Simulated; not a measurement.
## MoS2: band edges, effective masses and transport

Wanted: the gap, valleys, effective masses and constant-relaxation-time transport of MoS2.

Calculated with an electronic-structure code; DFT PBEsol, scalar-relativistic, plane waves, PAW; PAW set soft_1.

## (1) Starting point

The structure is hexagonal, space group P-6m2 (No. 187). The conventional cell has a = 3.184 Å, b = 3.184 Å, c = 17.335 Å, α = 90.00°, β = 90.00°, γ = 120.00°. Nearest to Mo lie 6 S at 2.41 Å. S has 3 Mo at 2.41 Å nearest. Farther neighbours and most contacts between anions are not listed.

## (2) A first look on a coarse mesh

A cheap first run: it tells metal from semiconductor and sets the mesh and the occupations of what follows.

Contents of input.yaml:

```yaml
crystal:
  lattice:
    - [3.1841260822, 0.0, 0.0]
    - [-1.5920630411, 2.757534076, 0.0]
    - [0.0, 0.0, 17.33459995]
  atoms:
    - { symbol: Mo, position: [0.0, 0.0, 0.0] }
    - { symbol: S, position: [0.33333333, 0.66666667, 0.08949298] }
    - { symbol: S, position: [0.33333333, 0.66666667, 0.91050702] }
kpoints:
  mp_grid: { grid: [6, 6, 1] }
hamiltonian:
  xc: pbesol
  pseudopotentials: { kind: paw, paw: { folder: soft_1 }, xc_functional: pbe }
scf:
  occupations: { method: gaussian, width: 0.1 }
output:
  forces: true
  stress: true
  eigenvalues: true
```

Run with:

```console
$ dft run input.yaml --threads 4 --pin off --max-ram 16384MiB --backend cpu --events-out ev --progress --plain --runs-dir out
```

Numbers of over 12 decimals in the logs are rounded to 6 here.

Log:

```text
Engine: dft, aarch64-unknown-linux-gnu
Pseudopotentials: kind: paw
Pseudopotential: Mo, paw, valence charge 14, recommended cutoff 420 eV (normal), soft_1/Mo.paw
Pseudopotential: S, paw, valence charge 6, recommended cutoff 420 eV (normal), soft_1/S.paw
Functional definition: PBEsol
  exchange = pbesol_x
  correlation = pbesol_c
Crystal: 3 atoms, lattice volume = 152.204 Å³
Basis set: ecut = 420 eV, 3021 PW (Γ), exchange–correlation on 48×48×240 points (8 copies of the dense FFT grid, shifted against one another)
Bands: 17, of which v1, the nominal top of the filled ones, is band 13 counted from 1 (12 counted from 0)
Symmetry: 12 space group operations
Space group: P-6m2 (ITA 187), of the structure as read, at distance tolerance 5.3e-5 Å
k-points: 7 of 36 (time reversal used)
Non-local potential: Mo, projectors of the file, l = 0: 3, l = 1: 2, l = 2: 2, l = 3: 1
Non-local potential: S, projectors of the file, l = 0: 2, l = 1: 2, l = 2: 1
PAW form: soft (Blöchl's): semilocal exchange-correlation on the pseudo side does not see the compensation charge
PAW frozen core: Mo, regenerated for the run's functional, and the local potential with it (the file was generated under x = pbe(κ = 0.804, μ = 0.219515), c = pbe(β = 0.066725))
PAW frozen core: S, regenerated for the run's functional, and the local potential with it (the file was generated under x = pbe(κ = 0.804, μ = 0.219515), c = pbe(β = 0.066725))
PAW one-centre angular grid: Mo, 590 points (default); XC on 64 Gauss nodes
PAW one-centre angular grid: S, 110 points (default); XC on 64 Gauss nodes
Initial density: superposition of atomic densities (neutral atoms: chi_scale 0, normalization atom)
Initial wavefunctions: pseudopotential atomic-orbital guess
Functional: x = pbesol(κ = 0.804, μ = 0.123457), c = pbesol(β = 0.046)
SCF iter   1: F=—  HF=-6671.647428 eV  |F-HF|=—  |Δ(HF+E_count)|=         —  Δρ=5.23e-2  dr2=6.31e0  ethr=3.10e-3  ⟨swp⟩=10.6  Hψ=933  notcnv=0
preconditioner: auto → none  [insulator: Δε(μ)=1.802 eV  Ē_g=8.907 eV  σ=0.100 eV  W_gap=1.00  n_scr=10 (ndim 8)  ℏωp=12.8 eV  f_vac=0.607  D(μ)=0.00/eV (n_scr^D=0)  ε∞_Penn≈3.1]
SCF iter   2: F=—  HF=-6673.026156 eV  |F-HF|=—  |Δ(HF+E_count)|=    1.38e0  Δρ=7.30e-2  dr2=2.26e1  ethr=3.10e-3  ⟨swp⟩=4.6  Hψ=406  notcnv=0  recentre
preconditioner: auto → LDOS  [insulator: Δε(μ)=0.300 eV  Ē_g=7.492 eV  σ=0.100 eV  W_gap=0.96  n_scr=10 (ndim 8)  ℏωp=12.8 eV  f_vac=0.614  D(μ)=0.23/eV (n_scr^D=2)  ε∞_Penn≈3.9  β→1.0]
SCF iter   3: F=—  HF=-6670.498759 eV  |F-HF|=—  |Δ(HF+E_count)|=    2.53e0  Δρ=2.68e-2  dr2=1.79e0  ethr=3.10e-3  ⟨swp⟩=4.4  Hψ=372  notcnv=0
SCF iter   4: F=—  HF=-6670.158246 eV  |F-HF|=—  |Δ(HF+E_count)|=   3.41e-1  Δρ=3.37e-3  dr2=1.69e-2  ethr=3.10e-3  ⟨swp⟩=3.4  Hψ=280  notcnv=0
SCF iter   5: F=—  HF=-6670.154971 eV  |F-HF|=—  |Δ(HF+E_count)|=   3.28e-3  Δρ=1.19e-3  dr2=3.77e-3  ethr=6.49e-5  ⟨swp⟩=2.9  Hψ=249  notcnv=0
SCF iter   6: F=—  HF=-6670.154514 eV  |F-HF|=—  |Δ(HF+E_count)|=   4.56e-4  Δρ=5.60e-4  dr2=8.84e-4  ethr=1.45e-5  ⟨swp⟩=2.9  Hψ=202  notcnv=0
SCF iter   7: F=—  HF=-6670.154375 eV  |F-HF|=—  |Δ(HF+E_count)|=   1.39e-4  Δρ=1.78e-4  dr2=9.21e-5  ethr=3.40e-6  ⟨swp⟩=2.0  Hψ=147  notcnv=0
SCF iter   8: F=—  HF=-6670.154305 eV  |F-HF|=—  |Δ(HF+E_count)|=   7.02e-5  Δρ=2.83e-5  dr2=2.36e-6  ethr=3.54e-7  ⟨swp⟩=2.3  Hψ=177  notcnv=0
SCF iter   9: F=-6670.154305 eV  HF=-6670.154305 eV  |F-HF|=1.40e-8  |Δ(HF+E_count)|=   1.20e-7  Δρ=3.05e-6  dr2=1.76e-8  ethr=3.85e-10  ⟨swp⟩=7.3  Hψ=786  notcnv=0
SCF 1 converged in 9 iterations: F = -6670.154305 eV  dr2 = 1.76e-8
  greatest PAW one-centre occupation: 0.999 electrons in one spin orbital (limit 2), on the Mo atom at site 0 (counted from 0), in its partial waves of l = 0
SCF converged after 9 iterations
Free energy (F): -6670.154305 eV
Harris-Foulkes:  -6670.154305 eV  (|F-HF|=1.40e-8)
Internal energy: -6670.154305 eV  (E = F + TS)
E sigma→0 (E₀):  -6670.154305 eV
Fermi energy:    0.523558 eV
--- Per-component energies (eV) ---
  E_band       = -429.245116
  E_kinetic    = 632.945718
  E_local      = -13064.170759  (includes V_loc(G=0)·N_el)
  E_nonlocal   = 218.984169
  E_hartree    = 6173.470798
  E_xc         = -351.172415
  E_vxc        = -384.278668  (∫ρ·V_xc dr)
  E_paw        = -4338.505390  (= ΣΔE_a)
  E_vpaw       = -179.675123  (= ΣTr[D̂ρ^β])
  E_aug_tail   = 0.000041  (compensation charges beyond the density's cutoff)
  E_ewald      = 4057.960333
  E_core_change = 0.333199  (= ΣΔE_core)
  E_smearing   = -0.000000  (= −TS)
  E_closure    = 0.000000  (closes the sum)
  Σ components = -6670.154305   (vs F -6670.154305, Δ=0.00e0)
--- Forces (eV/Å), atoms counted from 1 ---
  atom   1  Mo    -0.00000000     0.00000000     0.00000000
  atom   2  S      0.00000000     0.00000000    -0.14219878
  atom   3  S      0.00000000     0.00000000     0.14219878
  max |Σ_I F_I| component: 6.94e-17 eV/Å
--- Stress (GPa, compression-positive) ---
       -1.484163       0.000000       0.000000
        0.000000      -1.484163       0.000000
        0.000000       0.000000      -0.464487
  P = ⅓ Tr σ = -1.1443 GPa (-11.443 kbar)
--- Band table (eV; the first three rows and the last of 7) ---
  k-point 0: bands = [... 9 lower, -2.0333, -1.8516, -1.8516, -0.2660, 2.4609, 2.4609, 2.7543, 2.7543]
  k-point 1: bands = [... 9 lower, -2.5688, -2.4008, -1.3521, -0.5699, 2.0370, 2.2630, 2.3564, 3.0670]
  k-point 2: bands = [... 9 lower, -3.1968, -1.8796, -1.7092, -1.2859, 1.9169, 2.0587, 3.0890, 3.8281]
  k-point 6: bands = [... 9 lower, -3.8643, -3.1786, -2.4057, -0.3397, 1.3175, 2.7827, 3.2751, 4.5852]
```

It took 0.8 s on 4 threads of Arm Neoverse V1, shared host; peak memory 0.36 GiB; 2.5 s of CPU time.

A gap read on the k-mesh alone can miss the band edges.

Numbers from this step:

```yaml
free_energy: -6670.1543 eV
pressure: -1.144 GPa
energy_per_atom: -2223.3848 eV
volume_per_atom: 50.73 Å³/atom
vbm_k: 0, 0, 0
cbm_k: 0.3333, 0.3333, 0
gap_on_the_ground_state_mesh: 1.583 eV
direct_gap_on_the_ground_state_mesh: 1.657 eV
```

Force by atom:

```tsv
atom	x (eV/Å)	y (eV/Å)	z (eV/Å)	size
Mo1	0.000	0.000	0.000	0.000
S2	0.000	0.000	-0.142	0.142
S3	0.000	0.000	0.142	0.142
```

The cell starts stretched (-1.1 GPa), and the mesh shows a gap of 1.58 eV.

## (3) Relaxing the structure

Band edges move by tens of meV for each per cent of volume, so cell and ions are relaxed before anything is read from the bands.

input.yaml, the sections that differ from step 2:

```yaml
kpoints:
  mp_grid: { grid: [9, 9, 2] }
scf:
  occupations: { method: gaussian, width: 0.02 }
relax:
  adjacent_minimum: "off"
  f_tol: 0.005
  max_steps: 80
  cell: { stress_tol: 0.05 }
# crystal, hamiltonian, output: as in step 2
```

Log:

```text
[...]
Crystal: 3 atoms, lattice volume = 152.204 Å³
Basis set: ecut = 420 eV, 3021 PW (Γ), exchange–correlation on 48×48×240 points (8 copies of the dense FFT grid, shifted against one another)
Bands: 17, of which v1, the nominal top of the filled ones, is band 13 counted from 1 (12 counted from 0)
Symmetry: 12 space group operations
[...]
k-points: 24 of 162 (time reversal used)
[...]
SCF iter   1: F=—  HF=-6671.650548 eV  |F-HF|=—  |Δ(HF+E_count)|=         —  Δρ=5.24e-2  dr2=6.31e0  ethr=3.10e-3  ⟨swp⟩=11.4  Hψ=3364  notcnv=0
[...]
SCF iter   9: F=-6670.155699 eV  HF=-6670.155699 eV  |F-HF|=5.65e-10  |Δ(HF+E_count)|=   5.76e-9  Δρ=8.27e-7  dr2=1.10e-9  ethr=3.85e-10  ⟨swp⟩=5.0  Hψ=1508  notcnv=0
SCF 1 converged in 9 iterations: F = -6670.155699 eV  dr2 = 1.10e-9
[...]
relax step   1: F+E_penalty+E_count = -6670.15569854 eV  Δ(F+E_penalty+E_count) = +0.000e0 eV  max|allowed force component| = 1.468e-1 eV/Å  Δτ_max = 0.0000 Å  P = -1.149 GPa  Ω = 152.204 Å³  (9 SCF iters, dr2 threshold 1.00e-7 eV, accepted)
Crystal: 3 atoms, lattice volume = 145.632 Å³
Basis set: ecut = 420 eV, 2829 PW (Γ), exchange–correlation on 48×48×240 points (8 copies of the dense FFT grid, shifted against one another)
[...]
iter 1 solved again at ethr=4.29e-5 eV; its pass at ethr=3.10e-3 eV (dr2=1.11e-2 eV) is discarded
[...]
SCF iter   7: F=-6670.166317 eV  HF=-6670.166317 eV  |F-HF|=1.01e-10  |Δ(HF+E_count)|=   2.56e-8  Δρ=1.34e-6  dr2=1.99e-9  ethr=4.60e-10  ⟨swp⟩=3.0  Hψ=1800  notcnv=0
SCF 2 converged in 7 iterations: F = -6670.166317 eV  dr2 = 1.99e-9
relax step   2: F+E_penalty+E_count = -6670.16631664 eV  Δ(F+E_penalty+E_count) = -1.062e-2 eV  max|allowed force component| = 1.775e-1 eV/Å  Δτ_max = 0.0251 Å  P = +0.234 GPa  Ω = 145.632 Å³  energy of the carried Pulay correction = +4.341e-4 eV  (7 SCF iters, dr2 threshold 3.00e-7 eV, accepted)
Crystal: 3 atoms, lattice volume = 148.190 Å³
Basis set: ecut = 420 eV, 2865 PW (Γ), exchange–correlation on 48×48×240 points (8 copies of the dense FFT grid, shifted against one another)
[...]
SCF iter   6: F=-6670.174457 eV  HF=-6670.174457 eV  |F-HF|=6.59e-8  |Δ(HF+E_count)|=   3.77e-7  Δρ=1.02e-5  dr2=9.72e-8  ethr=1.15e-9  ⟨swp⟩=8.6  Hψ=2364  notcnv=0
SCF 3 converged in 6 iterations: F = -6670.174457 eV  dr2 = 9.72e-8
relax step   3: F+E_penalty+E_count = -6670.17445714 eV  Δ(F+E_penalty+E_count) = -8.141e-3 eV  max|allowed force component| = 9.933e-4 eV/Å  Δτ_max = 0.0186 Å  P = -0.023 GPa  Ω = 148.190 Å³  energy of the carried Pulay correction = +2.628e-4 eV  (6 SCF iters, dr2 threshold 3.00e-7 eV, accepted)
[...]
SCF iter   1: F=—  HF=-6670.174251 eV  |F-HF|=—  |Δ(HF+E_count)|=         —  Δρ=2.56e-5  dr2=2.62e-7  ethr=1.01e-6  ⟨swp⟩=4.0  Hψ=4676  notcnv=0
eigensolver tolerance schedule: the retry pair's looser diagonalisation over-reported the residual by 1007.03 of it (diagonalisation noise at 0.49 of the residual, at the tolerance the schedule requests for it); recorded, not acted on — ethr = c·dr2/N_el stays at c = 1.0e-1
[...]
SCF iter   2: F=—  HF=-6670.174202 eV  |F-HF|=—  |Δ(HF+E_count)|=   4.92e-5  Δρ=1.21e-5  dr2=7.35e-8  ethr=1.01e-9  ⟨swp⟩=3.5  Hψ=954  notcnv=0
[...]
SCF iter   7: F=-6670.174202 eV  HF=-6670.174202 eV  |F-HF|=6.37e-12  |Δ(HF+E_count)|=  8.19e-12  Δρ=5.27e-8  dr2=5.70e-12  ethr=1.00e-12  ⟨swp⟩=8.7  Hψ=2479  notcnv=0
SCF 4 converged in 7 iterations: F = -6670.174202 eV  dr2 = 5.70e-12
relax step   4: F+E_penalty+E_count = -6670.17420229 eV  Δ(F+E_penalty+E_count) = +2.549e-4 eV  max|allowed force component| = 8.773e-4 eV/Å  Δτ_max = 0.0000 Å  P = -0.023 GPa  Ω = 148.190 Å³  stress off target by 3.31e-2 GPa  SCF on the basis re-selected at this cell (its energy is not comparable with the rows above)  (7 SCF iters)
basis re-selected at this cell: Δ(F+E_penalty+E_count) = +2.549e-4 eV, ΔP = -0.000 GPa vs the last step (what re-selecting the basis moved, of the pressure what is left beyond the Pulay correction that the steps carried, after the strain that the cell walked since its last selection, with what the two solves' SCF thresholds leave and, on support functions, any second-order correction that the steps lacked; it is no m [...]
SCF converged after 7 iterations
Free energy (F): -6670.174202 eV
[...]
Internal energy: -6670.174202 eV  (E = F + TS)
E sigma→0 (E₀):  -6670.174202 eV
Fermi energy:    0.748804 eV
[...]
--- Forces (eV/Å), atoms counted from 1 ---
  atom   1  Mo     0.00000000    -0.00000000     0.00000000
  atom   2  S     -0.00000000     0.00000000    -0.00087732
  atom   3  S      0.00000000     0.00000000     0.00087732
  max |Σ_I F_I| component: 9.48e-17 eV/Å
--- Stress (GPa, compression-positive) ---
       -0.033145       0.000000       0.000000
        0.000000      -0.033145       0.000000
        0.000000       0.000000      -0.002922
  P = ⅓ Tr σ = -0.0231 GPa (-0.231 kbar)
--- Band table (eV; the first three rows and the last of 24) ---
  k-point 0: bands = [... 9 lower, -1.9955, -1.6124, -1.6124, -0.2206, 2.7424, 2.7424, 3.0195, 3.0195]
  k-point 1: bands = [... 9 lower, -1.9955, -1.6124, -1.6124, -0.2206, 2.7424, 2.7424, 3.0195, 3.0195]
  k-point 2: bands = [... 9 lower, -2.5698, -1.9041, -1.2221, -0.3092, 2.5291, 2.5352, 2.8078, 3.0610]
  k-point 23: bands = [... 9 lower, -3.7141, -3.0949, -2.3253, -0.1525, 1.6501, 2.9059, 3.5609, 4.9724]
--- Relaxed structure (3 steps of the walk, 3 accepted, 1 SCFs on fresh bases) ---
  F+E_penalty+E_count = -6670.17420229 eV   max|allowed force component| = 8.773e-4 eV/Å   (the final SCF, on the basis selected at the relaxed cell)
  cell:  # Å, volume = 148.1899 Å³
    - [3.141592, 0.0, 0.0]
    - [-1.570796, 2.720699, 0.0]
    - [0.0, 0.0, 17.337572]
  atoms:
    - { symbol: Mo, position: [3.700743442989875e-17, 3.2895496857430804e-17, 0.0] }
    - { symbol: S, position: [0.333333, 0.666667, 0.089870] }
    - { symbol: S, position: [0.333333, 0.666667, 0.910130] }
```

Run time: 7.8 s. Hardware: 4 threads; peak memory 0.43 GiB; 29 s of CPU time.

Step by step:

```tsv
step	energy less that of the first step (eV)	largest force component (eV/Å)	pressure (GPa)	volume (Å³)
1	0.0000	0.1468	-1.15	152.20
2	-0.0106	0.1775	0.23	145.63
3	-0.0188	0.0010	-0.02	148.19
4*	-0.0185	0.0009	-0.02	148.19
```

Relaxation steps marked * repeat the geometry before them on a plane-wave basis chosen anew for their cell, so energy and pressure can jump there.

The run keeps the 12 symmetry operations that it works with, so distortions that break them were not tested.

```tsv
conventional cell, symmetrised	before	after	change
a (Å)	3.184	3.142	-1.3 %
b (Å)	3.184	3.142	-1.3 %
```

The relaxed structure:

```cif
data_structure
_symmetry_space_group_name_H-M 'P 1'
_symmetry_Int_Tables_number 1
_cell_length_a 3.1416
_cell_length_b 3.1416
_cell_length_c 17.3376
_cell_angle_alpha 90.000
_cell_angle_beta 90.000
_cell_angle_gamma 120.000
_cell_volume 148.19
loop_
_atom_site_label
_atom_site_type_symbol
_atom_site_fract_x
_atom_site_fract_y
_atom_site_fract_z
_atom_site_occupancy
Mo1 Mo 0.00000 0.00000 0.00000 1
S2 S 0.33333 0.66667 0.08987 1
S3 S 0.33333 0.66667 0.91013 1
```

Numbers from this step:

```
free energy                         : -6670.1742 eV
pressure                            : -0.02307 GPa
energy per atom                     : -2223.3914 eV
volume per atom                     : 49.40 Å³/atom
VBM k                               : 0.3333, 0.3333, 0
gap on the ground-state mesh        : 1.803 eV
direct gap on the ground-state mesh : 1.803 eV
```

The relaxation ends with a largest force component of 8.8e-4 eV/Å.

## (4) Tight relaxation

The runs that follow take small differences, which need a base closer to rest than an ordinary relaxation gives.

input.yaml, the sections that differ from step 3:

```yaml
crystal:
  lattice:
    - [3.1415924252, 0.0, 0.0]
    - [-1.5707962126, 2.7206988485, 0.0]
    - [0.0, 0.0, 17.3375716992]
  atoms:
    - { symbol: Mo, position: [0.0, 0.0, 0.0] }
    - { symbol: S, position: [0.3333333333, 0.6666666667, 0.0898703967] }
    - { symbol: S, position: [0.3333333333, 0.6666666667, 0.9101296033] }
scf:
  occupations: { method: fixed }
relax:
  adjacent_minimum: "off"
  f_tol: 0.001
  max_steps: 60
  cell: { stress_tol: 0.01 }
# kpoints, hamiltonian, output: as in step 3
```

Log:

```text
[...]
Crystal: 3 atoms, lattice volume = 148.190 Å³
Basis set: ecut = 420 eV, 2865 PW (Γ), exchange–correlation on 48×48×240 points (8 copies of the dense FFT grid, shifted against one another)
Bands: 17, of which v1, the nominal top of the filled ones, is band 13 counted from 1 (12 counted from 0)
Symmetry: 12 space group operations
[...]
--- Relaxed structure (3 steps of the walk, 3 accepted, 1 SCFs on fresh bases) ---
[...]
cell:  # Å, volume = 148.0962 Å³
    - [3.140589, 0.0, 0.0]
    - [-1.570294, 2.719829, 0.0]
    - [0.0, 0.0, 17.337684]
  atoms:
    - { symbol: Mo, position: [0.0, -2.8783559898885975e-17, 0] }
    - { symbol: S, position: [0.333333, 0.666667, 0.089887] }
    - { symbol: S, position: [0.333333, 0.666667, 0.910113] }
[key lines of the parts left out:]
SCF converged after 6 iterations
Free energy (F): -6670.174215 eV
Fermi energy:    -0.147778 eV
P = ⅓ Tr σ = -0.0001 GPa (-0.001 kbar)
```

The job ended after 7.1 s (4 threads; peak memory 0.42 GiB; 27 s of CPU time).

Little changed from the start: no atom moved by 0.005 Å and no cell edge by 0.1 %.

Numbers from this step:

```yaml
pressure: -1.28e-4 GPa
volume_per_atom: 49.37 Å³/atom
gap_on_the_ground_state_mesh: 1.806 eV
direct_gap_on_the_ground_state_mesh: 1.806 eV
```

[end of part 1 of 2]

[Launcher and loader lines and one remark on files are left out of these logs.]

[Logs are printed without paths, hosts, clocks, repeated set-up lines and the standing remarks that a program may print on its own settings, such as how far it seeks lower states.]

[Hosts, paths, dates, database ids (printed as entryN), source tags and the programs' standing remarks are cut or masked in the printed files.]
